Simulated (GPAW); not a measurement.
# Energy-loss spectra of Si2Ni at finite momentum

What would EELS show for Si2Ni at finite q?

Method: DFT, LDA, plane-wave PAW (GPAW data sets), scalar-relativistic, RPA, finite momentum transfer, in GPAW 26.7.0.

### 1. The structure

Symmetry: Fm-3m, No. 225, cubic system. Conventional cell: a = 5.406 Å, b = 5.406 Å, c = 5.406 Å, α = 90.00°, β = 90.00°, γ = 90.00°. Nearest to Ni lie 8 Si at 2.34 Å. Nearest to Si lie 4 Ni at 2.34 Å. Farther neighbours are not listed.

### 2. Ground state

First the ground state: is it a metal or has it a gap?

This step: DFT, LDA, plane-wave PAW (GPAW data sets), scalar-relativistic, ground state (GPAW 26.7.0).

gs.py reads:

```python
from ase import Atoms
from ase.dft.bandgap import bandgap
from gpaw import GPAW, PW, FermiDirac

atoms = Atoms(['Ni', 'Si', 'Si'],
              cell=[[0.000000000000, 2.703000000000, 2.703000000000],
                    [2.703000000000, 0.000000000000, 2.703000000000],
                    [2.703000000000, 2.703000000000, 0.000000000000]],
              scaled_positions=[[0.000000000000, 0.000000000000, 0.000000000000],
                                [0.750000000000, 0.750000000000, 0.750000000000],
                                [0.250000000000, 0.250000000000, 0.250000000000]],
              pbc=[True, True, True])
atoms.set_initial_magnetic_moments([1.0, 0.0, 0.0])
atoms.calc = GPAW(mode=PW(500), xc='LDA', kpts={'size': (7, 7, 7), 'gamma': True},
                  occupations=FermiDirac(0.05), maxiter=150, txt='gs.txt')
print('energy (eV)', atoms.get_potential_energy())
print('Fermi level (eV)', atoms.calc.get_fermi_level())
print('valence electrons', atoms.calc.get_number_of_electrons())
print('gap (eV)', bandgap(atoms.calc, output=None)[0])
print('direct gap (eV)', bandgap(atoms.calc, direct=True, output=None)[0])
print('moments', atoms.get_magnetic_moments().round(3).tolist())
atoms.calc.write('gs.gpw')
```

Command:

```console
OMP_NUM_THREADS=1 python gs.py
```

Numbers of over 12 decimals in the logs are rounded to 6 here.

What it wrote:

```text
__  _  _
 | _ |_)|_||  |
 |__||  | ||/\| - 26.7.0

Versions:
  Python: 3.12.14
  ASE:    3.29.0
  Numpy:  2.5.5
  Scipy:  1.18.1
  Libxc:  7.0.0

Input parameters:
  mode=PW(ecut=500.0),
  kpts=MonkhorstPack(size=(7, 7, 7), gamma=True),
  maxiter=150,
  occupations=Occupations(name='fermi-dirac', width=0.05, fixmagmom=False),
  xc=XC(name='LDA')

Diagonalizing LCAO Hamiltonian
Converting LCAO to pw mode

[...]
|          3 |        -4.420 |     1.000 |        -4.420 |     1.000 |
[...]
|         17 |        14.107 |     0.000 |        14.107 |     0.000 |
|         18 |        14.107 |     0.000 |        14.107 |     0.000 |

No gap
No difference between direct/indirect transitions

--- standard output ---
energy (eV) -21.715830
Fermi level (eV) 9.399412
valence electrons 24.0
gap (eV) 0.0
direct gap (eV) 0.0
moments [-0.0, 0.0, 0.0]
[key lines of the parts left out:]
Converged in 10 steps
Free energy:     -21.719310
dipole moment: (-11.253897, -11.253897, -11.253897)  # |e|*Ang
```

It took 11 s on 1 thread of Arm Neoverse V2, shared host; peak memory 0.15 GiB.

Numbers from this step:

- energy: -21.72 eV
- Fermi energy: 9.399 eV
- electrons: 24

There are states at the Fermi level within the smearing, so the occupations stay smeared.

### 3. Bands for the response

The response needs many more empty bands than the density does.

This step: DFT, LDA, plane-wave PAW (GPAW data sets), scalar-relativistic, bands at fixed density (GPAW 26.7.0).

nscf.py reads:

```python
from ase.dft.bandgap import bandgap
from gpaw import GPAW, FermiDirac

calc = GPAW('gs.gpw').fixed_density(kpts={'size': (16, 16, 16), 'gamma': True}, nbands=39, convergence={'bands': 33},
                                    occupations=FermiDirac(0.05), txt='nscf.txt')
print('gap (eV)', bandgap(calc, output=None)[0])
print('direct gap (eV)', bandgap(calc, direct=True, output=None)[0])
print('top band over the Fermi level (eV)', min(calc.get_eigenvalues(kpt=k)[32] for k in range(len(calc.get_ibz_k_points()))) - calc.get_fermi_level())
calc.write('full.gpw', mode='all')
```

Command:

```console
OMP_NUM_THREADS=1 python nscf.py
```

What it wrote:

```text
Diagonalizing LCAO Hamiltonian
Converting LCAO to pw mode
convergence criteria:
- Maximum integral of absolute [eigenst]ate change: 4e-08 eV^2 / valence electron
maximum number of iterations: 150

SCF iterations
|iter     |      energy | eigst |  dens |  magmom |
|iter:   1||             | +3.08 |       |  +0.0002|
|iter:   2||             | +1.62 |       |  +0.0002|
|iter:   3||             | +0.77 |       |  +0.0002|
[...]
|iter:  15||             | -6.40 |       |  +0.0002|
|iter:  16||             | -6.98 |       |  +0.0002|
|iter:  17||             | -7.49c|       |  +0.0002|
SCF steps: 17
  __  _  _
 | _ |_)|_||  |
 |__||  | ||/\| - 26.7.0

Versions:
  Python: 3.12.14
  ASE:    3.29.0
  Numpy:  2.5.5
  Scipy:  1.18.1
  Libxc:  7.0.0

Input parameters:
  mode=PW(ecut=500.0),
  convergence={'bands': 33},
  gpts=array([20, 20, 20]),
  kpts=MonkhorstPack(size=(16, 16, 16), gamma=True),
  maxiter=150,
  nbands=39,
  occupations=Occupations(name='fermi-dirac', width=0.05, fixmagmom=False),
  parallel={},
  xc=XC(name='LDA')

--- standard output ---
gap (eV) 0.0
direct gap (eV) 0.0
top band over the Fermi level (eV) 24.670587
```

Wall time 3.6 min (1 thread); peak memory 0.38 GiB.

### 4. Loss at finite momentum

The inverse dielectric function at finite momentum is what electrons and inelastic X-rays measure.

This step: DFT, LDA, plane-wave PAW (GPAW data sets), scalar-relativistic, RPA, finite momentum transfer (GPAW 26.7.0).

eels.py reads:

```python
import numpy as np
from gpaw.response.df import DielectricFunction

df = DielectricFunction('full.gpw', frequencies={'type': 'nonlinear', 'domega0': 0.03, 'omega2': 8},
                        ecut=50,
                        eta=0.2,
                        nbands=33,
                        txt='df.txt')
for i, q_c in enumerate([[0.0000000000, 0.0000000000, 0.0625000000], [0.0000000000, 0.0000000000, 0.1250000000], [0.0000000000, 0.0000000000, 0.1875000000], [0.0000000000, 0.0000000000, 0.3750000000], [0.0000000000, 0.0000000000, 0.5000000000]]):
    df.get_eels_spectrum(xc='RPA', q_c=np.array(q_c), filename=f'eels_{i}.csv')
```

Command:

```console
OMP_NUM_THREADS=1 python eels.py
```

What it wrote:

```text
Using integrator: PointIntegrator
NonLinearFrequencyDescriptor(from 0.000 to 94.979 eV, 536 points)
Nonperiodic BCs:  [False False False]
Using integrator: PointIntegrator
NonLinearFrequencyDescriptor(from 0.000 to 94.979 eV, 536 points)
Nonperiodic BCs:  [False False False]
Using integrator: PointIntegrator

Calculating chi0 body with:
    Ground state adapter containing:
    Number of spins: 2
    Number of kpoints: 4096
    Number of irreducible kpoints: 145
    Number of completely occupied states: 9
    Number of partially occupied states: 13

    Linear response parametrization:
    q_c: [0.0, 0.0, 0.0625]
    Number of frequency points: 536
    Planewave cutoff: 50.0
    Number of bands: 33
    Number of planewaves: 27
    Broadening (eta): 0.2

Integrating chi0 body.

Symmetries of q_c:
    Direct symmetries (Uq -> q): 6
    Indirect symmetries (TUq -> q): 0
In total 6 allowed symmetries.

816 groups of equivalent kpoints. 80.078125% reduction.

Integral kind: spectral function
```

The job ended after 3.5 min (1 thread; peak memory 0.27 GiB).

Read-outs, printed or worked out from the files:

- centre of weight of the strongest loss peak in the window: 20.71 eV

The momentum lies along (0.58, 0.58, -0.58); shown as far as the bands summed reach, 25 eV. Loss function −Im 1/ε(q,E) against energy loss; read off at these points:

```csv
energy loss (eV),q = 0.13 Å⁻¹,q = 0.25 Å⁻¹,q = 0.38 Å⁻¹,q = 0.75 Å⁻¹,q = 1.01 Å⁻¹
0.0,0,0,0,0,0
1.0,0.0254,0.0247,0.0213,0.0148,0.00882
2.0,0.0444,0.0343,0.0439,0.0270,0.0211
3.0,0.0483,0.0432,0.0349,0.0485,0.0390
4.0,0.0797,0.0766,0.0623,0.0486,0.0504
5.0,0.0776,0.0815,0.0786,0.0638,0.0634
6.0,0.0834,0.0789,0.0809,0.0782,0.0812
7.0,0.0962,0.0934,0.0934,0.100,0.107
8.0,0.122,0.121,0.115,0.116,0.115
9.0,0.147,0.148,0.143,0.141,0.138
10.0,0.181,0.177,0.175,0.157,0.170
11.0,0.226,0.215,0.210,0.191,0.195
12.0,0.276,0.274,0.256,0.239,0.219
13.0,0.342,0.331,0.316,0.279,0.260
14.0,0.445,0.434,0.425,0.354,0.355
15.0,0.642,0.614,0.584,0.457,0.434
16.0,0.931,0.886,0.825,0.619,0.515
17.0,1.27,1.20,1.11,0.842,0.663
18.0,1.87,1.82,1.70,1.19,0.879
19.0,2.65,2.56,2.41,1.66,1.14
20.0,3.39,3.23,3.05,2.09,1.41
20.7,3.71,3.61,3.39,2.56,1.70
21.0,3.55,3.46,3.34,2.55,1.84
21.8,2.95,2.96,3.01,2.71,2.01
22.0,2.83,2.84,2.93,2.65,2.02
23.0,2.31,2.27,2.33,2.38,2.06
24.0,1.74,1.77,1.81,1.97,1.83
```

The loss function −Im 1/ε(q,E) (q = 0.13 Å⁻¹) has its highest peak at 20.7 eV.

### 5. Summary of results

* centre of weight of the strongest loss peak in the window (loss at finite momentum, q = 0.13 per Å): 20.7 eV

At q = 0.13 Å⁻¹ the loss function has distinct maxima near 20.7 eV. Loss at finite momentum: the centre of weight of the main loss peak, taken over the points above half height, moves from 20.7 eV at q = 0.13 Å⁻¹ to 21.0 eV at 0.38 Å⁻¹. Heights and fine structure depend on the k-mesh and the broadening typed. The window ends at 25 eV, and stronger loss can lie above it. 

[Machine, clock and banner lines and Python warnings are left out of the logs.]

[Logs are printed without paths, hosts, clocks, repeated set-up lines and the standing remarks that a program may print on its own settings, such as how far it seeks lower states.]

[Hosts, paths, dates, database ids (printed as entryN), source tags and the programs' standing remarks are cut or masked in the printed files.]
